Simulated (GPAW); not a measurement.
# A GW chain in GPAW: TiO2 (Anatase)

Wanted: ground state, empty states, screening and self-energy for TiO2 (Anatase).

Main program and level: GPAW 26.7.0; LDA and many-body steps on it, plane waves.

**Experimental background.**

- Gap 3.4 eV: indirect optical gap from Tauc plot; UV-Vis absorption, Tauc plot; film (sol-gel dip-coated film, 232 nm thick, calcined at 400 C) on borosilicate glass (“Role of lamp type in conventional batch and micro-photoreactor for photocatalytic hydrogen production”, 2023, pmc:10548134).

- Gap 3.28 eV: optical band gap from diffuse reflectance, bare TiO2; UV-Vis diffuse reflectance spectroscopy; powder (undecorated commercial pigmentary anatase powder (Kronos 1077), primary particles about 130 nm) (“Nano-MnO2 Decoration of TiO2 Microparticles to Promote Gaseous Ethanol Visible Photoremoval”, 2018, pmc:6164255).

- Gap 3.98 eV: direct quasiparticle gap around Gamma; experiment quoted from earlier work; bulk crystal (anatase, value from earlier experiment) (quoted in “Giant exciton Mott density in anatase TiO2”, 2020, arxiv:2007.10051).

- Gap 3.18 ± 0.03 eV: direct optical gap from Kubelka-Munk plot; UV-Vis diffuse reflectance; 300 K; powder (“Effect of Ethylene Glycol: Citric Acid Molar Ratio and pH on the Morphology, Vibrational, Optical and Electronic Properties of TiO2 and CuO Powders Synthesized by Pechini Method”, 2022, pmc:9369947).

- Gap 3.17 eV: gap from valence band edge and flat band potential; valence-band XPS and Mott-Schottky plots; film (“Enhancement of Titania Photoanode Performance by Sandwiching Copper between Two Titania Layers”, 2020, pmc:7579609).

This is a selection; 13 further reports are not listed.

This is a report of a sequence of runs, with most program output left out.

## (1) The starting structure

Symmetry: I4_1/amd, No. 141, tetragonal system. Conventional cell: a = 3.784 Å, b = 3.784 Å, c = 9.515 Å, α = 90.00°, β = 90.00°, γ = 90.00°. Nearest to Ti lie 6 O at 1.93 to 1.98 Å. Nearest to O lie 3 Ti at 1.93 to 1.98 Å. Farther neighbours and most contacts between anions are not listed.

Coordinates:

```
Ti O
1.0
    -1.89210    1.89210    4.75730
     1.89210   -1.89210    4.75730
     1.89210    1.89210   -4.75730
Ti O
2 4
Direct
  0.00000 0.00000 0.00000
  0.75000 0.25000 0.50000
  0.20810 0.20810 0.00000
  0.95810 0.45810 0.50000
  0.54190 0.04190 0.50000
  0.79190 0.79190 0.00000
```

The cell and positions come from the Crystallography Open Database and are kept as given unless a step says otherwise.

## (2) Ground state

This step: GPAW 26.7.0; DFT, LDA, plane waves, PAW.

The ground-state density comes first.

Contents of run.py:

```python
import json
import numpy as np
from gpaw.mpi import world
from ase import Atoms
from gpaw import GPAW, PW, FermiDirac

atoms = Atoms(['Ti', 'Ti', 'O', 'O', 'O', 'O'],
    cell=[[-1.8921000000, 1.8921000000, 4.7573000000],
      [1.8921000000, -1.8921000000, 4.7573000000],
      [1.8921000000, 1.8921000000, -4.7573000000]],
    scaled_positions=[[0.0000000000, 0.0000000000, 0.0000000000],
      [0.7500000000, 0.2500000000, 0.5000000000],
      [0.2081000000, 0.2081000000, 0.0000000000],
      [0.9581000000, 0.4581000000, 0.5000000000],
      [0.5419000000, 0.0419000000, 0.5000000000],
      [0.7919000000, 0.7919000000, 0.0000000000]],
    pbc=(True, True, True))
calc = GPAW(mode=PW(600),
    xc='LDA',
    kpts={'size': (8, 8, 8), 'gamma': True},
    occupations=FermiDirac(0.001),
    nbands=-9,
    convergence={'density': 1e-6, 'bands': -3},
    maxiter=100,
    txt='gs.txt')
atoms.calc = calc
res = {'energy': atoms.get_potential_energy()}
kpts = calc.get_ibz_k_points()
res['kpts'] = kpts
res['eigenvalues'] = [calc.get_eigenvalues(kpt=k) for k in range(len(kpts))]
res['n_electrons'] = calc.get_number_of_electrons()
calc.write('gs.gpw')

if world.rank == 0:
    with open('result.json', 'w') as f:
        json.dump(res, f, default=lambda x: x.tolist())
```

Launch:

```
mpirun -n 8 gpaw python run.py
```

Run time: 19 s. Hardware: 8 MPI ranks of Arm Neoverse V2, shared host; peak memory 2 GiB; 2.5 min of CPU time.

Numbers from this step:

- total energy: -57.2272 eV
- gap: 2.066 eV
- k of the valence top: 0.375, -0.375, 0
- k of the conduction bottom: 0, 0, 0
- least direct gap: 2.376 eV

The gap is indirect, with the least direct gap 0.31 eV higher.

## (3) Bands along the symmetry lines

Levels along a band path, at the cheap level, show where the edges lie and whether the meshes to come will hold them.

Contents of run.py:

```python
import json
import numpy as np
from gpaw.mpi import world
from gpaw import GPAW

path = [[0.000000, 0.000000, 0.000000],
    [0.000000, 0.000000, 0.062500],
    [0.000000, 0.000000, 0.125000],
    [0.000000, 0.000000, 0.187500],
    [0.000000, 0.000000, 0.250000],
    [0.000000, 0.000000, 0.312500],
    [0.000000, 0.000000, 0.375000],
    [0.000000, 0.000000, 0.437500],
    [0.000000, 0.000000, 0.500000],
    [0.031250, 0.031250, 0.468750],
    [0.062500, 0.062500, 0.437500],
    [0.093750, 0.093750, 0.406250],
    [0.125000, 0.125000, 0.375000],
    [0.156250, 0.156250, 0.343750],
    [0.187500, 0.187500, 0.312500],
    [0.218750, 0.218750, 0.281250],
    [0.250000, 0.250000, 0.250000],
    [0.218750, 0.281250, 0.218750],
    [0.187500, 0.312500, 0.187500],
    [0.156250, 0.343750, 0.156250],
    [0.125000, 0.375000, 0.125000],
    [0.093750, 0.406250, 0.093750],
    [0.062500, 0.437500, 0.062500],
    [0.031250, 0.468750, 0.031250],
    [0.000000, 0.500000, 0.000000],
    [0.000000, 0.437500, 0.000000],
    [0.000000, 0.375000, 0.000000],
    [0.000000, 0.312500, 0.000000],
    [0.000000, 0.250000, 0.000000],
    [0.000000, 0.187500, 0.000000],
    [0.000000, 0.125000, 0.000000],
    [0.000000, 0.062500, 0.000000],
    [0.000000, 0.000000, 0.000000],
    [0.062500, 0.062500, -0.062500],
    [0.125000, 0.125000, -0.125000],
    [0.187500, 0.187500, -0.187500],
    [0.250000, 0.250000, -0.250000],
    [0.312500, 0.312500, -0.312500],
    [0.375000, 0.375000, -0.375000],
    [0.437500, 0.437500, -0.437500],
    [0.500000, 0.500000, -0.500000],
    [0.473693, 0.526307, -0.473693],
    [0.447387, 0.552613, -0.447387],
    [0.421080, 0.578920, -0.421080],
    [0.394773, 0.605227, -0.394773],
    [0.368467, 0.631533, -0.368467],
    [0.342160, 0.657840, -0.342160],
    [0.315853, 0.684147, -0.315853],
    [0.289546, 0.710454, -0.289546],
    [-0.289546, 0.289546, 0.289546],
    [-0.253353, 0.253353, 0.253353],
    [-0.217160, 0.217160, 0.217160],
    [-0.180967, 0.180967, 0.180967],
    [-0.144773, 0.144773, 0.144773],
    [-0.108580, 0.108580, 0.108580],
    [-0.072387, 0.072387, 0.072387],
    [-0.036193, 0.036193, 0.036193],
    [0.000000, 0.000000, 0.000000],
    [0.000000, 0.000000, 0.500000],
    [-0.009887, 0.009887, 0.500000],
    [-0.019773, 0.019773, 0.500000],
    [-0.029660, 0.029660, 0.500000],
    [-0.039546, 0.039546, 0.500000],
    [-0.049433, 0.049433, 0.500000],
    [-0.059320, 0.059320, 0.500000],
    [-0.069206, 0.069206, 0.500000],
    [-0.079093, 0.079093, 0.500000],
    [0.500000, 0.500000, -0.079093],
    [0.500000, 0.500000, -0.131706],
    [0.500000, 0.500000, -0.184320],
    [0.500000, 0.500000, -0.236933],
    [0.500000, 0.500000, -0.289546],
    [0.500000, 0.500000, -0.342160],
    [0.500000, 0.500000, -0.394773],
    [0.500000, 0.500000, -0.447387],
    [0.500000, 0.500000, -0.500000]]
calc = GPAW('gs.gpw').fixed_density(kpts=path,
    symmetry='off',
    nbands=34,
    convergence={'bands': 30},
    txt='bands.txt')
res = {}
kpts = calc.get_ibz_k_points()
res['kpts'] = kpts
res['eigenvalues'] = [calc.get_eigenvalues(kpt=k) for k in range(len(kpts))]
res['n_electrons'] = calc.get_number_of_electrons()

if world.rank == 0:
    with open('result.json', 'w') as f:
        json.dump(res, f, default=lambda x: x.tolist())
```

Launch:

```
mpirun -n 8 gpaw python run.py
```

Run time: 15 s. Hardware: 8 MPI ranks; peak memory 2 GiB.

Numbers from this step:

```
gap                        : 2.020 eV
k of the valence top       : 0, 0, 0.4375
k of the conduction bottom : 0, 0, 0
least direct gap           : 2.376 eV
```

The gap is 2.020 eV, −0.047 eV from the run before at this level.

The electronic bands at the labelled points (eV, zero at the top of the highest filled band):

| point | band 21 | band 22 | band 23 | band 24 | band 25 | band 26 | band 27 | band 28 |
| --- | --- | --- | --- | --- | --- | --- | --- | --- |
| Γ | -0.78 | -0.78 | -0.49 | -0.49 | 2.02 | 2.79 | 3.94 | 3.94 |
| halfway | -1.86 | -0.99 | -0.62 | -0.26 | 2.92 | 3.09 | 3.46 | 3.70 |
| X | -2.11 | -2.11 | -0.05 | -0.05 | 3.30 | 3.30 | 3.80 | 3.80 |
| halfway | -1.84 | -1.84 | -0.15 | -0.15 | 3.38 | 3.38 | 3.73 | 3.73 |
| P | -1.63 | -1.63 | -0.26 | -0.26 | 3.54 | 3.54 | 3.57 | 3.57 |
| halfway | -1.92 | -0.99 | -0.61 | -0.37 | 3.10 | 3.23 | 3.64 | 3.66 |
| N | -2.01 | -0.99 | -0.85 | -0.65 | 3.18 | 3.50 | 3.53 | 3.63 |
| halfway | -1.40 | -0.82 | -0.79 | -0.53 | 2.90 | 3.18 | 3.29 | 3.57 |
| Γ | -0.78 | -0.78 | -0.49 | -0.49 | 2.02 | 2.79 | 3.94 | 3.94 |
| halfway | -1.09 | -1.09 | -0.25 | -0.25 | 2.13 | 2.67 | 3.78 | 3.78 |
| M | -1.28 | -1.28 | -0.14 | -0.14 | 2.39 | 2.39 | 3.73 | 3.73 |
| halfway | -1.34 | -0.73 | -0.63 | -0.58 | 2.66 | 3.15 | 3.37 | 3.50 |
| S | -1.22 | -0.95 | -0.94 | -0.83 | 3.15 | 3.43 | 3.54 | 3.60 |
| jump to S0 | -1.22 | -0.95 | -0.94 | -0.83 | 3.15 | 3.43 | 3.54 | 3.60 |
| halfway | -1.54 | -0.95 | -0.84 | -0.58 | 3.06 | 3.27 | 3.30 | 3.59 |
| Γ | -0.78 | -0.78 | -0.49 | -0.49 | 2.02 | 2.79 | 3.94 | 3.94 |
| jump to X | -2.11 | -2.11 | -0.05 | -0.05 | 3.30 | 3.30 | 3.80 | 3.80 |
| halfway | -2.07 | -2.07 | -0.06 | -0.06 | 3.29 | 3.29 | 3.78 | 3.78 |
| R | -1.95 | -1.95 | -0.09 | -0.09 | 3.27 | 3.27 | 3.74 | 3.74 |
| jump to G | -1.95 | -1.95 | -0.09 | -0.09 | 3.27 | 3.27 | 3.74 | 3.74 |
| halfway | -1.12 | -1.12 | -0.55 | -0.55 | 2.99 | 2.99 | 3.51 | 3.51 |
| M | -1.28 | -1.28 | -0.14 | -0.14 | 2.39 | 2.39 | 3.73 | 3.73 |

## (4) Empty states on the mesh, 6×6×6 mesh, 239 bands

The sums over transitions need many empty states on a uniform mesh; this step solves for them.

Contents of run.py:

```python
import json
import numpy as np
from gpaw.mpi import world
from gpaw import GPAW

calc = GPAW('gs.gpw').fixed_density(kpts={'size': (6, 6, 6), 'gamma': True},
    parallel={'domain': 1, 'band': 1},
    txt='nscf.txt')
calc.diagonalize_full_hamiltonian(nbands=239)
calc.write('full.gpw', mode='all')
res = {}
kpts = calc.get_ibz_k_points()
res['kpts'] = kpts
res['eigenvalues'] = [calc.get_eigenvalues(kpt=k) for k in range(len(kpts))]
res['n_electrons'] = calc.get_number_of_electrons()

if world.rank == 0:
    with open('result.json', 'w') as f:
        json.dump(res, f, default=lambda x: x.tolist())
```

Launch:

```
mpirun -n 8 gpaw python run.py
```

Run time: 57 s. Hardware: 8 MPI ranks; peak memory 5.3 GiB; 7.6 min of CPU time.

Numbers from this step:

```yaml
gap: 2.069 eV
k_of_the_valence_top: 0.5, 0.5, 0
k_of_the_conduction_bottom: 0, 0, 0
least_direct_gap: 2.388 eV
k_points_computed: 30
lowest_point_of_the_top_converged_band_above_the_valence_top: 113.9824 eV
```

On this mesh the gap is 2.069 eV.

## (5) Screening and self-energy, 6×6×6 mesh, 106 bands, screening to 78 eV

G0W0 replaces the xc potential by the self-energy, built once from these orbitals. Only a window of levels is corrected, while the sums run over the empty bands that the input names.

This step: G0W0 on LDA, plane waves, PAW.

Contents of run.py:

```python
import json
import numpy as np
from gpaw.mpi import world
from gpaw.response.g0w0 import G0W0

gw = G0W0('full.gpw',
    filename='gw',
    kpts=[0, 14, 26],
    bands=(22, 26),
    ecut=78,
    nbands=106,
    integrate_gamma='WS',
    ppa=True)
gw.calculate()
res = {mode: {k: v for k, v in r.items() if k != 'sigma_eskwn'}
       for mode, r in gw.all_results.items()}

if world.rank == 0:
    with open('result.json', 'w') as f:
        json.dump(res, f, default=lambda x: x.tolist())
```

Launch:

```
mpirun -n 8 gpaw python run.py
```

Wall time 5.7 min (8 MPI ranks); peak memory 5.5 GiB; 46 min of CPU time.

Numbers from this step:

```yaml
g0w0_gap_on_the_points_computed: 3.967 eV
least_direct_g0w0_gap_on_the_computed_points: 4.308 eV
z_at_the_valence_top: 0.7574
z_at_the_conduction_bottom: 0.7769
starting_gap_on_the_mesh: 2.069 eV
k_of_the_valence_top: 0.5, 0.5, 0
k_of_the_conduction_bottom: 0, 0, 0
```

The gap on the mesh goes from 2.07 eV to 3.97 eV, a correction of +1.90 eV.

Limits: finite bands, cutoff and mesh. v1 is the top filled band, c1 the lowest empty one. The levels before and after the correction (eV, zero at the valence-band top of each column):

|  | conduction bottom | valence top |
| --- | --- | --- |
| Kohn-Sham | 2.07 | 0.00 |
| G0W0 | 3.97 | 0.00 |

|  | level | energy (eV) |
| --- | --- | --- |
| Kohn-Sham | Γ v2-v1 | -0.445 |
| Kohn-Sham | Γ c1 | 2.069 |
| Kohn-Sham | Γ c2 | 2.841 |
| Kohn-Sham | (0.5 0.5 0) v2-v1 | 0.000 |
| Kohn-Sham | (0.5 0.5 0) c1-c2 | 3.349 |
| G0W0 | Γ v2-v1 | -0.518 |
| G0W0 | Γ c1 | 3.967 |
| G0W0 | Γ c2 | 4.922 |
| G0W0 | (0.5 0.5 0) v2-v1 | 0.000 |
| G0W0 | (0.5 0.5 0) c1-c2 | 5.453 |

## (6) Where the time went

Times are wall times on 8 MPI ranks of Arm Neoverse V2, shared host, good to a factor of about two.

| step | time | share | memory (GiB) |
| --- | --- | --- | --- |
| ground state | 19 s | 4 % | 2.0 |
| bands along the symmetry lines | 15 s | 3 % | 2.0 |
| empty states on the mesh | 57 s | 13 % | 5.3 |
| screening and self-energy | 5.7 min | 79 % | 5.5 |

## (7) What came out

| Quantity | Value |
| --- | --- |
| LDA gap | 2.02 eV, indirect |
| G0W0 gap on the mesh | 3.97 eV |
| G0W0 gap over the zone (rigid shift) | 3.92 eV |
| GW settings | 6×6×6 mesh, 106 bands, screening to 78 eV, Godby-Needs plasmon pole |
| known limits | not at the basis limit |

**Reading.** G0W0 moves the gap on the mesh from 2.07 eV to 3.97 eV (+1.90 eV), with Z of 0.76 and 0.78 at the edges. The mesh misses the band edges by 0.05 eV in all; a rigid shift gives 3.92 eV for the zone. Only 3 of the mesh's irreducible points were corrected, so a valley elsewhere could overtake. The dearest step here is «screening and self-energy». Against experiment, by G0W0@LDA: the gap of 3.92 eV lies +0.52 eV from the measured 3.4 eV (indirect, on borosilicate glass, 2023); the gap of 3.92 eV lies +0.64 eV from the measured 3.28 eV (optical, 2018); the direct gap of 4.31 eV lies +0.33 eV from the measured 3.98 eV (electronic, quoted 2020); the direct gap of 4.31 eV lies +1.13 eV from the measured 3.18 ± 0.03 eV (direct, 300 K, 2022); the gap of 3.92 eV lies +0.75 eV from the measured 3.17 eV (kind not stated, 2020). An exciton line or allowed optical edge lies below the quasiparticle gap by the binding energy; a forbidden edge can push the onset above it. The calculation has static nuclei and no excitons; a measured gap holds zero-point and thermal motion, which mostly lowers it. Bands and cutoff are finite, so the gap is not at the basis limit. The miss can reach some tenths of an eV and take either sign; the mesh is an error of its own. These stock PAW sets were not made for GW. In the G0W0 run levels were corrected at 3 k points alone, so a gap called «on the mesh» is the least over those, and an edge elsewhere would be missed.

[Paths, hosts, dates, memory and timing lines, banners, echoed tables and standing remarks are left out of the program output.]

[Logs are printed without paths, hosts, clocks, repeated set-up lines and the standing remarks that a program may print on its own settings, such as how far it seeks lower states.]

[Runs of the session that timed out or met a known fault of the program may be left out.]

[Hosts, paths, dates, database ids (printed as entryN), source tags and the programs' standing remarks are cut or masked in the printed files.]
